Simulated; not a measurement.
# Quasiparticle gap of KLaMgWO6 (F-43m), part 2 of 2

Wanted: the gap of KLaMgWO6 (F-43m) with a many-body correction, and the time that it takes.

HSE06, then G0W0 on it, plane waves, PAW. Known limits of the many-body steps: finite bands, screening cutoff and k mesh; no spin-orbit coupling in G0W0.

So far. Step 2 (The starting point: HSE06): Over mesh and listed points the gap is 3.989 eV, from k = Γ to k = (-0.500, -0.500, 0.000). The least direct gap found is 4.036 eV, at k = (-0.500, -0.500, 0.000).

In doubt: masses and optical values from hybrid runs of this build are listed as unsure (step 3), which bears on the screening that GW takes from such a start.

## Step 3: One-shot GW

G0W0 replaces the xc potential by a self-energy built once from the orbitals of the start. Levels are corrected in the window of bands that the input names, at points of the mesh.

This step: G0W0 on HSE06, plane waves, PAW; PAW set soft_1.

File input.yaml:

```yaml
crystal:
  lattice:
    - [0.0, 3.99643456, 3.99643456]
    - [3.99643456, 0.0, 3.99643456]
    - [3.99643456, 3.99643456, 0.0]
  atoms:
    - { symbol: K, position: [0.75, 0.75, 0.75] }
    - { symbol: La, position: [0.25, 0.25, 0.25] }
    - { symbol: Mg, position: [0.0, 0.0, 0.0] }
    - { symbol: W, position: [0.5, 0.5, 0.5] }
    - { symbol: O, position: [0.74286857, 0.25713143, 0.25713143] }
    - { symbol: O, position: [0.25713143, 0.74286857, 0.74286857] }
    - { symbol: O, position: [0.74286857, 0.74286857, 0.25713143] }
    - { symbol: O, position: [0.25713143, 0.25713143, 0.74286857] }
    - { symbol: O, position: [0.25713143, 0.74286857, 0.25713143] }
    - { symbol: O, position: [0.74286857, 0.25713143, 0.74286857] }
kpoints:
  mp_grid: { grid: [4, 4, 4] }
hamiltonian:
  xc: hse06
  pseudopotentials: { kind: paw, paw: { folder: soft_1 } }
scf:
  occupations: { method: fixed }
gw:
  n_empty_bands: 700
  ecut_chi: 180.0
  qp_bands: [v3, c3]
  qp_kpoints: band_edges
  screening: { model: contour_deformation }
```

Command:

```console
$ dft run input.yaml --threads 2 --pin off --max-ram 92160MiB --backend cuda --events-out ev --progress --plain --runs-dir out --devices 1 --max-vram 13GiB
```

Numbers of over 12 decimals in the logs are rounded to 6 here.

The program printed:

```text
GPUs: using 1 of 1 available (devices: 1).
[...]
GPU FFT provider: cuFFT
GPU libraries: cuBLAS 13.8.2, cuFFT 12.4.0, cuSOLVER 12.3.4
Crystal: 10 atoms, lattice volume = 127.658 Å³
Basis set: ecut = 420 eV, 2445 PW (Γ)
Bands: 50, of which v1, the nominal top of the filled ones, is band 40 counted from 1 (39 counted from 0)
Symmetry: 24 space group operations
[...]
k-points: 8 of 64 (time reversal used)
[...]
GPU buffer pool allocated for 64000 grid points (all kernels)
[...]
SCF iter   1: F=—  HF=-23517.588402 eV  |F-HF|=—  |Δ(HF+E_count)|=         —  Δρ=8.26e-2  dr2=1.75e1  ethr=1.00e-1  ⟨swp⟩=3.0  Hψ=1124  notcnv=0
[...]
SCF iter   7: F=-23513.559273 eV  HF=-23513.559267 eV  |F-HF|=5.92e-6  |Δ(HF+E_count)|=   5.16e-4  Δρ=2.52e-4  dr2=6.55e-5  ethr=1.43e-6  ⟨swp⟩=3.8  Hψ=1119  notcnv=0
SCF 1 stopped early in 7 iterations: F = -23513.559273 eV  dr2 = 6.55e-5
[...]
GPU FFT provider: cuFFT
GPU libraries: cuBLAS 13.8.2, cuFFT 12.4.0, cuSOLVER 12.3.4
[...]
GPU buffer pool allocated for 64000 grid points (all kernels)
[...]
Frozen-core exchange: fock
SCF iter   1: F=—  HF=-23518.693590 eV  |F-HF|=—  |Δ(HF+E_count)|=         —  Δρ=1.40e-2  dr2=4.73e-1  ethr=8.19e-7  ⟨swp⟩=9.4  Hψ=2376  notcnv=0
[...]
SCF iter   7: F=-23518.596221 eV  HF=-23518.596242 eV  |F-HF|=2.10e-5  |Δ(HF+E_count)|=   4.41e-5  Δρ=9.35e-5  dr2=3.78e-5  ethr=2.32e-7  ⟨swp⟩=3.0  Hψ=908  notcnv=0
SCF 2 stopped early in 7 iterations: F = -23518.596221 eV  dr2 = 3.78e-5
[...]
hybrid outer 1: dexx = +4.533e-2 eV, tail = 1.80e-4 eV
GPU FFT provider: cuFFT
GPU libraries: cuBLAS 13.8.2, cuFFT 12.4.0, cuSOLVER 12.3.4
GPU buffer pool allocated for 64000 grid points (all kernels)
[...]
Frozen-core exchange: fock
SCF iter   1: F=—  HF=-23518.595012 eV  |F-HF|=—  |Δ(HF+E_count)|=         —  Δρ=1.98e-4  dr2=6.89e-5  ethr=1.12e-6  ⟨swp⟩=3.9  Hψ=950  notcnv=0
[...]
SCF iter   5: F=-23518.595001 eV  HF=-23518.595001 eV  |F-HF|=3.97e-9  |Δ(HF+E_count)|=   6.12e-8  Δρ=3.03e-6  dr2=2.16e-8  ethr=1.82e-10  ⟨swp⟩=3.8  Hψ=1035  notcnv=0
SCF 3 converged in 5 iterations: F = -23518.595001 eV  dr2 = 2.16e-8
[...]
NSCF: frozen V_eff on 8 k-points
Exchange-term sweep: 0 of 8 (spin, k) points
Exchange-term sweep: 1 of 8 (spin, k) points
Exchange-term sweep: 2 of 8 (spin, k) points
Exchange-term sweep: 3 of 8 (spin, k) points
Exchange-term sweep: 4 of 8 (spin, k) points
Exchange-term sweep: 5 of 8 (spin, k) points
Exchange-term sweep: 6 of 8 (spin, k) points
Exchange-term sweep: 7 of 8 (spin, k) points
Exchange-term sweep: 8 of 8 (spin, k) points
G₀W₀ screening: q 1/8
[... further progress lines ...]
[...]
Free energy (F): -23518.595001 eV
Frozen-core exchange: fock
[...]
Internal energy: -23518.595001 eV  (E = F + TS)
E sigma→0 (E₀):  -23518.595001 eV
Fermi energy:    8.061710 eV
[...]
--- Band table (eV; the first three rows and the last of 8) ---
  k-point 0: bands = [... 36 lower, 7.5411, 8.0617, 8.0617, 8.0617, 12.1659, 12.1659, 12.1659, 13.8119, ... 1 higher]
  k-point 1: bands = [... 36 lower, 7.4112, 7.7422, 7.7422, 7.8991, 12.4017, 12.4596, 12.4596, 14.1483, ... 1 higher]
  k-point 2: bands = [... 36 lower, 7.2017, 7.4403, 7.4403, 7.6773, 12.6169, 12.6477, 12.6477, 14.2067, ... 1 higher]
  k-point 7: bands = [... 36 lower, 6.8355, 6.8418, 7.4331, 7.6613, 12.6527, 12.6901, 13.3550, 14.1866, ... 1 higher]
  guard bands above this table: 5 of the run's 50 bands. The solve was not asked for them (output.publish_guard_bands: true or output.eigenvalues: true publishes all)
--- G₀W₀: contour deformation, 6 samples at zero and on the imaginary axis and 2 off it, 64 q-points, 700 empty bands' worth ---
  eigenvalues of the whole cell's RPA ε∞ on this k-mesh (on a slab, of 1 + 4πα/V) = 3.6803, 3.6803, 3.6803; static W/v taken at q = 0 is 0.271716
  bands read: the sum over 740 bands ends inside a degenerate multiplet in 2 slots, whose members it reads at an even weight; the widest, k=0: bands 739 to 741 (counted from 1) at 2/3 each
  gw.qp_kpoints: band_edges: 8 of 8 stored k-points solved, in 1 pass; an edge of the gap read off the rows below is read off those points alone
    ik  band        ε_KS         Σx   Σc(E_QP)       V_xc       Z   E_QP_lin       E_QP  E_QP is
     0    38      8.0617   -26.0093     4.0125   -21.9983  0.7659     8.0633     8.0633  root
     0    39      8.0617   -26.0093     4.0125   -21.9983  0.7659     8.0633     8.0633  root
     0    40      8.0617   -26.0093     4.0125   -21.9983  0.7659     8.0633     8.0633  root
     0    41     12.1659   -13.9439    -4.1231   -18.6355  0.8148    12.7371    12.7345  root
     0    42     12.1659   -13.9439    -4.1231   -18.6355  0.8148    12.7371    12.7345  root
     0    43     12.1659   -13.9439    -4.1231   -18.6355  0.8148    12.7371    12.7345  root
     1    38      7.7422   -25.7036     4.0394   -21.6352  0.7652     7.7131     7.7132  root
     1    39      7.7422   -25.7036     4.0394   -21.6352  0.7652     7.7131     7.7132  root
     1    40      7.8991   -25.8816     4.0617   -21.8088  0.7644     7.8878     7.8878  root
     1    41     12.4017   -14.6503    -4.2671   -19.5502  0.8101    13.0381    13.0346  root
     1    42     12.4596   -14.3500    -4.2339   -19.1964  0.8104    13.0753    13.0720  root
     1    43     12.4596   -14.3500    -4.2339   -19.1964  0.8104    13.0753    13.0720  root
     2    38      7.4403   -25.6864     4.0349   -21.5991  0.7659     7.3878     7.3879  root
     2    39      7.4403   -25.6864     4.0349   -21.5991  0.7659     7.3878     7.3879  root
     2    40      7.6773   -25.7712     4.1878   -21.5525  0.7613     7.6465     7.6465  root
     2    41     12.6169   -15.3199    -4.4192   -20.4375  0.8054    13.3200    13.3154  root
     2    42     12.6477   -14.3328    -4.3370   -19.2894  0.8086    13.2708    13.2673  root
     2    43     12.6477   -14.3328    -4.3370   -19.2894  0.8086    13.2708    13.2673  root
     3    38      7.5973   -25.7507     4.0666   -21.6445  0.7652     7.5576     7.5577  root
     3    39      7.5973   -25.7507     4.0666   -21.6445  0.7652     7.5576     7.5577  root
     3    40      8.0375   -25.9398     4.0096   -21.9239  0.7659     8.0313     8.0313  root
     3    41     12.0837   -13.8261    -4.3069   -18.7138  0.8160    12.6673    12.6645  root
     3    42     12.8169   -15.5532    -4.3202   -20.5841  0.8018    13.5324    13.5276  root
     3    43     12.8169   -15.5532    -4.3202   -20.5841  0.8018    13.5324    13.5276  root
     4    38      7.1472   -25.2105     4.1388   -21.0021  0.7608     7.0775     7.0776  root
     4    39      7.3405   -25.7545     4.0897   -21.6032  0.7655     7.2790     7.2791  root
     4    40      7.8175   -25.7193     4.0487   -21.6460  0.7645     7.7928     7.7929  root
     4    41     12.3539   -14.4210    -4.3922   -19.4429  0.8111    12.9872    12.9836  root
     4    42     13.0001   -15.8309    -4.4579   -21.0366  0.7988    13.7536    13.7479  root
     4    43     13.0354   -15.6930    -4.4535   -20.8889  0.7988    13.7834    13.7778  root
     5    38      7.3810   -25.3579     4.0133   -21.2927  0.7640     7.3290     7.3291  root
     5    39      7.4674   -25.4826     4.0649   -21.3648  0.7643     7.4144     7.4144  root
     5    40      7.6862   -25.6450     4.1196   -21.4933  0.7626     7.6541     7.6541  root
     5    41     12.6211   -14.3882    -4.3360   -19.2997  0.8090    13.1997    13.1967  root
     5    42     12.6789   -15.4394    -4.3964   -20.5924  0.8038    13.4409    13.4355  root
     5    43     12.8015   -15.3098    -4.3876   -20.4043  0.8026    13.5133    13.5084  root
     6    38      7.2181   -25.8683     4.0594   -21.7369  0.7672     7.1460     7.1461  root
     6    39      7.2181   -25.8683     4.0594   -21.7369  0.7672     7.1460     7.1461  root
     6    40      8.0149   -25.8784     4.0130   -21.8503  0.7659     7.9998     7.9998  root
     6    41     12.0512   -13.9806    -4.4565   -19.0423  0.8156    12.6596    12.6564  root
     6    42     13.3546   -16.7125    -4.5897   -22.1301  0.7907    14.1902    14.1826  root
     6    43     13.3546   -16.7125    -4.5897   -22.1301  0.7907    14.1902    14.1826  root
     7    38      6.8418   -25.0047     4.2771   -20.6463  0.7550     6.7604     6.7606  root
     7    39      7.4331   -25.3697     3.9992   -21.3161  0.7648     7.3786     7.3787  root
     7    40      7.6613   -25.5699     4.1009   -21.4320  0.7631     7.6242     7.6243  root
     7    41     12.6527   -14.6417    -4.3885   -19.5910  0.8075    13.2165    13.2136  root
     7    42     12.6901   -15.5804    -4.4620   -20.8575  0.8026    13.5117    13.5052  root
     7    43     13.3550   -16.7134    -4.5889   -22.1293  0.7907    14.1897    14.1821  root
```

The job ended after 83 s (1 × NVIDIA H100 80GB HBM3 (shared by 6 runs) with 2 threads of AMD EPYC 7R13 (Zen 3), shared host; peak memory 2.5 GiB).

This step gave:

```yaml
bands_summed: 740
rpa_eps_infinity_on_this_mesh_eigenvalues: 3.680, 3.680, 3.680
plane_waves_in_the_screening_matrix: 725
q_points_in_the_mesh: 64
g0w0_gap_over_the_corrected_points: 4.593 eV
k_of_the_valence_top: 0, 0, 0
k_of_the_conduction_bottom: 0, -0.5, -0.5
starting_gap_on_the_mesh: 3.989 eV
z_at_the_valence_top: 0.7659
z_at_the_conduction_bottom: 0.8156
least_direct_g0w0_gap_over_the_corrected_points: 4.633 eV
```

Over all 8 irreducible mesh points the G0W0 gap is 4.593 eV, from k = Γ to k = (0.000, -0.500, -0.500). The HSE06 gap of this run on the mesh is 3.989 eV. The two states that bound the G0W0 gap lie that far apart at the start, so the correction of the gap is 4.593 − 3.989 = +0.604 eV.

Labels follow the order of the start: v1 is the top filled band, c1 the lowest empty one; levels that stay degenerate share a row, the window can cut a multiplet, doubted levels are not marked in this list, bands outside the window were not corrected, and the list may be a part of the corrected levels. Levels before and after the correction, in eV, zero at the valence-band top of each column:

|  | conduction bottom | valence top |
| --- | --- | --- |
| HSE06 | 3.99 | 0.00 |
| G0W0 | 4.59 | 0.00 |

|  | level | occupation | energy (eV) |
| --- | --- | --- | --- |
| HSE06 | Γ v3-v1 | 2 | 0.000 |
| HSE06 | Γ c1-c3 | 0 | 4.104 |
| HSE06 | (0 -0.5 -0.5) v3-v2 | 2 | -0.844 |
| HSE06 | (0 -0.5 -0.5) v1 | 2 | -0.047 |
| HSE06 | (0 -0.5 -0.5) c1 | 0 | 3.989 |
| HSE06 | (0 -0.5 -0.5) c2-c3 | 0 | 5.293 |
| G0W0 | Γ v3-v1 | 2 | 0.000 |
| G0W0 | Γ c1-c3 | 0 | 4.671 |
| G0W0 | (0 -0.5 -0.5) v3-v2 | 2 | -0.917 |
| G0W0 | (0 -0.5 -0.5) v1 | 2 | -0.063 |
| G0W0 | (0 -0.5 -0.5) c1 | 0 | 4.593 |
| G0W0 | (0 -0.5 -0.5) c2-c3 | 0 | 6.119 |

The parts of the quasiparticle energy for the two states that bound the G0W0 gap, in eV on the run's own scale (QP = start + Σx + Σc − Vxc, with Σc at the quasiparticle energy):

| edge | k | band | start | Σx | Σc | Vxc | Z | QP |
| --- | --- | --- | --- | --- | --- | --- | --- | --- |
| valence top | Γ | 38 | 8.062 | −26.009 | 4.013 | −21.998 | 0.766 | 8.063 |
| conduction bottom | (0.000, -0.500, -0.500) | 41 | 12.051 | −13.981 | −4.457 | −19.042 | 0.816 | 12.656 |

For a hybrid start, Vxc holds its share of exact exchange.

## Step 4: The runs together

Each gap is the least one over the points named; times are wall times on shared hosts, not benchmarks. A G0W0 time includes the run's own self-consistent start. Runs with listed points see these and the mesh alone, so an edge that moves elsewhere is missed. Symmetry makes (-0.500, -0.500, 0.000) and (0.000, -0.500, -0.500) one point.

| level | mesh | files, cutoff | bands summed, screening | points | gap (eV) | valence top | conduction bottom | least direct gap (eV) | time |
| --- | --- | --- | --- | --- | --- | --- | --- | --- | --- |
| HSE06 | 4×4×4 | soft_1 PAW, 420 eV | - | mesh and listed points | 3.989 | Γ | (-0.500, -0.500, 0.000) | 4.036 | 32 s |
| G0W0@HSE06 | 4×4×4 | soft_1 PAW, 420 eV | 740, 180 eV | all 8 irreducible mesh points | 4.593 | Γ | (0.000, -0.500, -0.500) | 4.633 | 83 s |

## Step 5: What came out

```json
{
  "HSE06 gap over mesh and listed points": "3.989 eV, from k = Γ to k = (-0.500, -0.500, 0.000)",
  "G0W0@HSE06 gap over all 8 irreducible mesh points": "4.593 eV, from k = Γ to k = (0.000, -0.500, -0.500)",
  "GW settings": "4×4×4 mesh, 700 empty bands, screening to 180 eV, PAW set soft_1 files",
  "known limits": "finite bands, screening cutoff and k mesh; no spin-orbit coupling in G0W0"
}
```

In words: Over all 8 irreducible mesh points the G0W0 gap is 4.593 eV, from k = Γ to k = (0.000, -0.500, -0.500). The HSE06 gap of this run on the mesh is 3.989 eV. The two states that bound the G0W0 gap lie that far apart at the start, so the correction of the gap is 4.593 − 3.989 = +0.604 eV. The valence state moves by 8.063 − 8.062 = +0.001 eV and the conduction state by 12.656 − 12.051 = +0.605 eV, on the run's own scale; how far single levels stand from their limit in bands is not shown. Both edges that HSE06 shows over mesh and listed points lie at k points where levels were corrected. Levels at other points were not corrected, so a lower G0W0 gap elsewhere in the zone is not ruled out. No second run with other bands and screening cutoff is shown, so the distance to the basis limit is not known. On another start, G0W0@PBE runs of this series (4×4×4 mesh, soft_1 PAW; not shown as steps) give 4.499 eV with 155 bands and 54 eV, 4.363 eV with 365 bands and 108 eV and 4.392 eV with 740 bands and 180 eV. G0W0 on other starts in this series, not shown as steps and not all at these settings: 4.392 eV on PBE (4×4×4, soft_1 PAW, 740 bands, 180 eV) and 4.426 eV on r2SCAN (4×4×4, soft_1 PAW, 740 bands, 180 eV). Two runs of this series at another level, not shown as steps, test spin-orbit coupling. PBE+SOC against PBE: 2.513 − 2.525 = −0.012 eV, with the same mesh, set of files (read in its fully relativistic form for the spin-orbit run) and cutoff, and both edges at the same k points. The spin-orbit run sees mesh and listed points alone, so its gap is an upper bound: the coupling can move an edge off these points, the more so as this crystal has no centre of inversion, and the change over the zone, its sign included where it is small, is not known. What spin-orbit coupling does to the G0W0 levels was not computed, so no sum with the G0W0 gap is formed. The G0W0 runs are scalar-relativistic. The cell holds La; where the f levels lie against the gap was not analysed here. No pair of G0W0 runs that differ in the mesh alone is shown (4×4×4 is a supercell whose nearest images lie 23 Å apart), so the error from the mesh is not known here. G0W0 is shown with one set of atomic data (soft_1 PAW), so the error from the files is not known here.

[Paths, hosts, dates, memory and timing lines, banners, echoed tables and standing remarks are left out of the program output.]

[Logs are printed without paths, hosts, clocks, repeated set-up lines and the standing remarks that a program may print on its own settings, such as how far it seeks lower states.]

[Runs of the session that timed out or met a known fault of the program may be left out.]

[Cells called generated may have been cut or substituted from an entry of the Crystallography Open Database or the Materials Project.]

[Hosts, paths, dates, database ids (printed as entryN), source tags and the programs' standing remarks are cut or masked in the printed files.]

[Where an RPA ε∞ is given, it is that of the G0W0 mesh and is not shown converged in it. Names of k-points follow the symmetry that the program found, which can be lower than the space group named. Band edges on a path are those of the sampled points; other points can move an edge, and change direct to indirect where valleys lie close.]

[Hybrid gaps are those of their k-mesh and are not shown converged in it.]
